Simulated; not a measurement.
# AlN: what the settings do to the optical spectrum

Settings are changed, step by step, from a base run on AlN. The cell comes from an older database entry, whose edges can differ from later determinations, mostly by under a per cent.

Method: DFT, PBE, plane-wave PAW, default files, scalar-relativistic, independent-particle optical response without local fields.

The database entry behind the starting cell differs from later determinations by our own check (inner coordinate u about 0.002 short), so it need not match the best structure at ambient conditions.

In doubt: masses and optical values from hybrid runs of this build are listed as unsure, which bears on optical spectra.

### Step 1. The starting structure

It takes space group P6_3mc (No. 186, hexagonal). Conventional cell: a = 3.113 Å, b = 3.113 Å, c = 4.981 Å, α = 90.00°, β = 90.00°, γ = 120.00°. Al has 4 N at 1.89 Å nearest. Nearest to N lie 4 Al at 1.89 Å. Farther neighbours and most contacts between anions are not listed.

Coordinates:

```cif
data_structure
_symmetry_space_group_name_H-M 'P6_3mc'
_symmetry_Int_Tables_number 186
_cell_length_a 3.1130
_cell_length_b 3.1130
_cell_length_c 4.9810
_cell_angle_alpha 90.000
_cell_angle_beta 90.000
_cell_angle_gamma 120.000
_cell_volume 41.80
loop_
_atom_site_label
_atom_site_type_symbol
_atom_site_symmetry_multiplicity
_atom_site_Wyckoff_symbol
_atom_site_fract_x
_atom_site_fract_y
_atom_site_fract_z
_atom_site_occupancy
Al1 Al 2 b 0.66667 0.33333 0.50000 1
N1 N 2 b 0.66667 0.33333 0.88000 1
```

### Step 2. Spectrum

The spectrum is a sum over vertical transitions between filled and empty bands at the fixed density, so many empty bands are needed.

Contents of input.yaml:

```yaml
crystal:
  lattice:
    - [3.113, 0.0, 0.0]
    - [-1.5565, 2.695937082, 0.0]
    - [0.0, 0.0, 4.981]
  atoms:
    - { symbol: Al, position: [0.6666666667, 0.3333333333, 0.5] }
    - { symbol: Al, position: [0.3333333333, 0.6666666667, 0.0] }
    - { symbol: "N", position: [0.6666666667, 0.3333333333, 0.88] }
    - { symbol: "N", position: [0.3333333333, 0.6666666667, 0.38] }
kpoints:
  mp_grid: { grid: [8, 8, 5] }
scf:
  occupations: { method: fixed }
hamiltonian:
  xc: pbe
  pseudopotentials: { kind: paw }
output:
  optics:
    e_range: [0, 20]
    de: 0.05
    sigma: 0.1
    nscf_kmesh: { grid: [9, 9, 5] }
    bands: { spectra_wanted_up_to: 20 }
```

On the command line:

```
dft run input.yaml --threads 4 --pin off --max-ram 8192MiB --backend cpu --events-out ev --progress --plain --runs-dir out
```

Numbers of over 12 decimals in the logs are rounded to 6 here.

Log:

```text
[...]
Crystal: 4 atoms, lattice volume = 41.803 Å³
Basis set: ecut = 420 eV, 809 PW (Γ)
Bands: 12, of which v1, the nominal top of the filled ones, is band 8 counted from 1 (7 counted from 0)
[...]
Space group: P63mc (ITA 186), of the structure as read, at distance tolerance 3.5e-5 Å
k-points: 30 of 320 (time reversal used)
[...]
preconditioner: auto → none  [insulator: Δε(μ)=4.209 eV  Ē_g=13.125 eV  n_scr=2 (ndim 8)  ℏωp=23.0 eV  f_vac=0.000  ε∞_Penn≈4.1]
[...]
SCF 1 converged in 7 iterations: F = -1848.497750 eV  dr2 = 7.17e-13
[...]
SCF converged after 7 iterations
Free energy (F): -1848.497750 eV
[...]
Fermi energy:    7.119498 eV
[...]
(head of the table of spectra)
# eps_inf(xx yy zz) = 4.589716 4.589716 4.772328
# eps_inf_bands = all
# eps_inf_summed_bands(xx yy zz) = 4.550171 4.550171 4.731985
# eps_inf_completed(xx yy zz) = 4.589716 4.589716 4.772328
# k_sum = mesh_cells
# eps2_relative_error = 0.0005
# eps_inf_relative_error = 0.0038
# f_sum_n_eff(xx yy zz) = 12.310933 12.310933 12.268883 of n_electrons = 16.000000
# f_sum_n_eff_momentum_only(xx yy zz) = 13.134505 13.134505 13.121435
# n_bands = 30
# n_bands_set_by = photon_energy
# valid_up_to_ev = 29.339386
# evaluated_top_ev = 47.100000
# all_electron_strengths = true
# band_completion = completed
# lanczos_steps = 9
# wanted_up_to_ev = 20.000000
# change_inside_cells = 0.0018 (estimated)
```

Elapsed: 11 s, on 4 threads of Intel Xeon Platinum 8375C at 2.90GHz (Ice Lake), shared host; peak memory 0.81 GiB.

This step gave:

* electronic dielectric constant ε∞, mean over x, y and z (by symmetry where fewer were run): 4.651
* absorption onset, first axis (α over 10⁴ cm⁻¹, or the direct gap if that lies higher): 4.380 eV
* main peak of Im epsilon, first axis: 7.958 eV
* least direct gap on the mesh: 4.213 eV
* bands summed: 30
* spectra valid up to: 29.34 eV
* program's estimate of the k-sum error in Im epsilon: 0.05 %
* electrons in the f-sum: 12.31

The Im ε has structure finer than the step of the table below, so its rows give means over 1 eV, whole bins alone (the curve runs from 0 to 20 eV). Peaks (eV: height): E ∥ x or y 8.0: 10.0, 10.8: 7.47, 11.8: 6.01; E ∥ z 6.7: 10.2, 7.5: 10.1, 9.9: 7.65, 10.6: 6.34, 11.8: 7.90.

Im ε against photon energy; means over each step:

```csv
photon energy (eV),E ∥ x or y,E ∥ z
3,0,0
4,0.0333,0.114
5,0.777,0.884
6,2.27,3.82
7,6.69,9.43
8,8.57,5.68
9,5.43,4.34
10,4.37,6.13
11,5.48,4.54
12,5.56,6.03
13,4.57,4.11
14,2.94,2.48
15,1.79,1.95
16,1.20,1.20
17,0.890,0.885
18,0.476,0.460
19,0.411,0.421
```

### Step 3. Base functional on a coarse mesh, 7×7×4

To tell the functional's effect from that of the sum over k, the base functional is repeated as a sum at the points of a coarse mesh.

input.yaml, the sections that differ from step 2:

```yaml
kpoints:
  mp_grid: { grid: [5, 5, 3] }
scf:
  occupations: { method: fixed }
  n_extra_bands: 16
output:
  optics:
    e_range: [0, 12]
    de: 0.05
    sigma: 0.2
    nscf_kmesh: { grid: [7, 7, 4] }
    kdotp_interpolation: "off"
    bands: scf
# crystal, hamiltonian: as in step 2
```

Log:

```text
[...]
Crystal: 4 atoms, lattice volume = 41.803 Å³
Basis set: ecut = 420 eV, 809 PW (Γ)
Bands: 24, of which v1, the nominal top of the filled ones, is band 8 counted from 1 (7 counted from 0)
[...]
k-points: 10 of 75 (time reversal used)
[...]
SCF 1 converged in 7 iterations: F = -1848.489766 eV  dr2 = 4.57e-13
[...]
SCF converged after 7 iterations
Free energy (F): -1848.489766 eV
[...]
Fermi energy:    7.123644 eV
[...]
(head of the table of spectra)
# eps_inf(xx yy zz) = 4.542728 4.542728 4.707717
# eps_inf_bands = summed_by_request
# eps_inf_summed_bands(xx yy zz) = 4.542728 4.542728 4.707717
# k_sum = mesh_points (output.optics.kdotp_interpolation: off)
# eps_inf_relative_error = 0.0190
# f_sum_n_eff(xx yy zz) = 11.434861 11.434861 11.382688 of n_electrons = 16.000000
# f_sum_n_eff_momentum_only(xx yy zz) = 12.462757 12.462757 12.440020
# n_bands = 24
# valid_up_to_ev = 20.657239
# evaluated_top_ev = 39.500000
# all_electron_strengths = true
```

The job ended after 0.99 s (4 threads; peak memory 0.53 GiB).

Numbers from this step:

```
electronic dielectric constant ε∞, mean over x, y and z (by symmetry where fewer were run) : 4.598
least direct gap on the mesh                                                               : 4.211 eV
bands summed                                                                               : 24
spectra valid up to                                                                        : 20.66 eV
electrons in the f-sum                                                                     : 11.43
```

The sum runs over mesh points 0.33 Å⁻¹ apart with no interpolation, so peaks are partly noise of the mesh and static values carry its error.

The runs together, line E ∥ x or y. The Im ε, E ∥ x or y by photon energy; read off at these points:

```csv
photon energy (eV),base run,"base functional on a coarse mesh, 7×7×4"
3.50,0,0
4.00,0,0.0216
4.50,0.353,0.734
5.00,0.806,0.0134
5.50,1.04,2.44
6.00,1.99,2.77
6.50,4.46,3.02
7.00,6.62,6.67
7.50,8.69,11.0
7.90,9.81,11.2
8.00,9.92,9.51
8.50,6.12,7.64
9.00,5.82,3.26
9.50,3.85,5.38
10.00,4.81,3.93
10.50,4.76,6.42
10.70,6.74,8.82
10.80,7.47,8.24
11.00,5.87,5.14
11.50,4.63,4.55
11.80,6.01,6.73
12.00,5.28,5.24
12.50,5.75,-
13.00,5.00,-
13.50,3.46,-
14.00,2.94,-
14.50,2.43,-
15.00,1.72,-
15.50,1.37,-
16.00,1.19,-
16.50,1.05,-
17.00,1.03,-
17.50,0.601,-
18.00,0.454,-
18.50,0.442,-
19.00,0.410,-
19.50,0.370,-
20.00,0.316,-
```

ε∞ goes from 4.65 to 4.60 and the least direct gap stays at 4.21 eV, in 9.2 % of the base run's time. The lines are 0.2 eV wide here and 0.1 eV there, which moves peaks by itself. This run lacks the estimate for the higher bands; the summed bands alone gave 4.61 in the other.

### Step 4. Hybrid HSE06

With a share of exact exchange the empty bands move up; the electron-hole attraction is still left out at this level.

This step: DFT, HSE06, plane-wave PAW, default files, scalar-relativistic, independent-particle optical response without local fields.

Changes to input.yaml since step 3:

```diff
@@ -16,3 +16,3 @@
 hamiltonian:
-  xc: pbe
+  xc: hse06
   pseudopotentials: { kind: paw }
@@ -24,3 +24,2 @@
     nscf_kmesh: { grid: [7, 7, 4] }
-    kdotp_interpolation: "off"
     bands: scf
```

Log:

```text
[...]
Crystal: 4 atoms, lattice volume = 41.803 Å³
Basis set: ecut = 420 eV, 809 PW (Γ)
Bands: 24, of which v1, the nominal top of the filled ones, is band 8 counted from 1 (7 counted from 0)
[...]
k-points: 10 of 75 (time reversal used)
[...]
SCF 3 converged in 6 iterations: F = -1849.415687 eV  dr2 = 4.26e-12
[...]
SCF 4 converged in 3 iterations: F = -1849.415687 eV  dr2 = 2.54e-12
[...]
Free energy (F): -1849.415687 eV
[...]
Fermi energy:    6.202962 eV
[...]
(head of the table of spectra)
# eps_inf(xx yy zz) = 3.817239 3.817239 3.930874
# eps_inf_bands = summed_by_request
# eps_inf_summed_bands(xx yy zz) = 3.817239 3.817239 3.930874
# k_sum = mesh_points (a hybrid's exchange is known at the k-points alone)
# f_sum_n_eff(xx yy zz) = 12.831833 12.831833 12.760920 of n_electrons = 16.000000
# f_sum_n_eff_momentum_only(xx yy zz) = 10.985422 10.985422 10.963426
# n_bands = 24
# valid_up_to_ev = 17.121996
# evaluated_top_ev = 43.000000
# all_electron_strengths = true
```

It took 91 s on 4 threads; peak memory 0.91 GiB.

This step gave:

- electronic dielectric constant ε∞, mean over x, y and z (by symmetry where fewer were run): 3.855
- least direct gap on the mesh: 5.581 eV
- spectra valid up to: 17.12 eV
- electrons in the f-sum: 12.83

The sum runs over mesh points 0.33 Å⁻¹ apart with no interpolation, so peaks are partly noise of the mesh and static values carry its error.

The Im ε, E ∥ x or y has structure finer than the step of the table below, so its rows give means over 0.5 eV, whole bins alone (the curve runs from 0 to 12 eV). Peaks (eV: height): yardstick 6.90: 7.64, 7.45: 11.1, 7.90: 11.2, 8.60: 8.77, 9.35: 5.96, 10.70: 8.82, 11.80: 6.73; hybrid HSE06 6.90: 2.12, 8.35: 6.41, 8.95: 9.24, 9.45: 9.54, 10.25: 7.55, 11.00: 5.50, 11.90: 5.16.

The runs together, line E ∥ x or y. Table of Im ε, E ∥ x or y by photon energy; means over each step:

```csv
photon energy (eV),yardstick,hybrid HSE06
3.5,0,0
4.0,0.113,0
4.5,0.583,0
5.0,0.133,5.9e-5
5.5,1.66,0.224
6.0,2.58,0.304
6.5,3.80,0.258
7.0,6.66,1.31
7.5,9.79,2.40
8.0,8.10,3.36
8.5,6.65,5.57
9.0,4.51,8.25
9.5,5.00,7.66
10.0,4.11,5.05
10.5,6.77,4.82
11.0,5.34,4.79
11.5,4.49,3.26
```

Against “base functional on a coarse mesh, 7×7×4”: ε∞ goes from 4.60 to 3.86 and the least direct gap goes from 4.21 to 5.58 eV, at 92 times that run's time.

### Step 5. Functional LDA

Another local or semilocal functional on the same cell shows how much of the result is the choice of functional.

This step: DFT, LDA, plane-wave PAW, default files, scalar-relativistic, independent-particle optical response without local fields.

Changes to input.yaml since step 4:

```diff
@@ -11,8 +11,7 @@
 kpoints:
-  mp_grid: { grid: [5, 5, 3] }
+  mp_grid: { grid: [8, 8, 5] }
 scf:
   occupations: { method: fixed }
-  n_extra_bands: 16
 hamiltonian:
-  xc: hse06
+  xc: lda
   pseudopotentials: { kind: paw }
@@ -20,6 +19,6 @@
   optics:
-    e_range: [0, 12]
+    e_range: [0, 20]
     de: 0.05
-    sigma: 0.2
-    nscf_kmesh: { grid: [7, 7, 4] }
-    bands: scf
+    sigma: 0.1
+    nscf_kmesh: { grid: [9, 9, 5] }
+    bands: { spectra_wanted_up_to: 20 }
```

Log:

```text
[...]
Crystal: 4 atoms, lattice volume = 41.803 Å³
Basis set: ecut = 420 eV, 809 PW (Γ)
Bands: 12, of which v1, the nominal top of the filled ones, is band 8 counted from 1 (7 counted from 0)
[...]
k-points: 30 of 320 (time reversal used)
[...]
SCF 1 converged in 7 iterations: F = -1779.698433 eV  dr2 = 4.83e-12
[...]
SCF converged after 7 iterations
Free energy (F): -1779.698433 eV
[...]
Fermi energy:    6.822122 eV
[...]
(head of the table of spectra)
# eps_inf(xx yy zz) = 4.669800 4.669800 4.849191
# eps_inf_bands = all
# eps_inf_summed_bands(xx yy zz) = 4.629308 4.629308 4.808043
# eps_inf_completed(xx yy zz) = 4.669800 4.669800 4.849191
# k_sum = mesh_cells
# eps2_relative_error = 0.0005
# eps_inf_relative_error = 0.0038
# f_sum_n_eff(xx yy zz) = 12.251496 12.251496 12.210602 of n_electrons = 16.000000
# f_sum_n_eff_momentum_only(xx yy zz) = 13.142803 13.142803 13.129199
# n_bands = 30
# n_bands_set_by = photon_energy
# valid_up_to_ev = 29.155351
# evaluated_top_ev = 46.750000
# all_electron_strengths = true
# band_completion = completed
# lanczos_steps = 9
# wanted_up_to_ev = 20.000000
# change_inside_cells = 0.0020 (estimated)
```

The job ended after 11 s (4 threads; peak memory 0.82 GiB).

Numbers from this step:

- electronic dielectric constant ε∞, mean over x, y and z (by symmetry where fewer were run): 4.730
- absorption onset, first axis (α over 10⁴ cm⁻¹, or the direct gap if that lies higher): 4.406 eV
- main peak of Im epsilon, first axis: 7.831 eV
- least direct gap on the mesh: 4.239 eV
- bands summed: 30
- spectra valid up to: 29.16 eV
- electrons in the f-sum: 12.25

The Im ε, E ∥ x or y has structure finer than the step of the table below, so its rows give means over 0.5 eV, whole bins alone (the curve runs from 0 to 20 eV). Peaks (eV: height): base run 7.95: 10.0, 10.80: 7.47, 11.80: 6.01; functional LDA 7.85: 10.5, 10.65: 7.53, 11.60: 6.12.

The runs together, line E ∥ x or y. Table of Im ε, E ∥ x or y by photon energy; means over each step:

```csv
photon energy (eV),base run,functional LDA
4.0,4.1e-4,1.8e-4
4.5,0.326,0.299
5.0,0.800,0.797
5.5,1.04,1.05
6.0,2.07,2.54
6.5,4.50,4.93
7.0,6.73,7.34
7.5,8.52,9.12
8.0,9.20,9.17
8.5,6.40,6.17
9.0,5.77,5.71
9.5,4.04,4.01
10.0,4.55,4.90
10.5,5.29,6.08
11.0,5.89,5.07
11.5,4.85,5.53
12.0,5.52,5.68
12.5,5.41,5.25
13.0,4.69,4.34
13.5,3.52,3.21
14.0,2.95,2.87
14.5,2.43,2.18
15.0,1.74,1.61
15.5,1.38,1.32
16.0,1.19,1.12
16.5,1.03,1.00
17.0,0.945,0.859
17.5,0.612,0.521
18.0,0.460,0.452
18.5,0.440,0.430
19.0,0.411,0.399
19.5,0.370,0.349
```

ε∞ goes from 4.65 to 4.73, the least direct gap goes from 4.21 to 4.24 eV, the onset goes from 4.38 to 4.41 eV and the main peak goes from 7.96 to 7.83 eV, at about the same cost.

[end of part 1 of 2]

[Logs are printed without paths, hosts, clocks, repeated set-up lines and the standing remarks that a program may print on its own settings, such as how far it seeks lower states.]

[Hosts, paths, dates, database ids (printed as entryN), source tags and the programs' standing remarks are cut or masked in the printed files.]
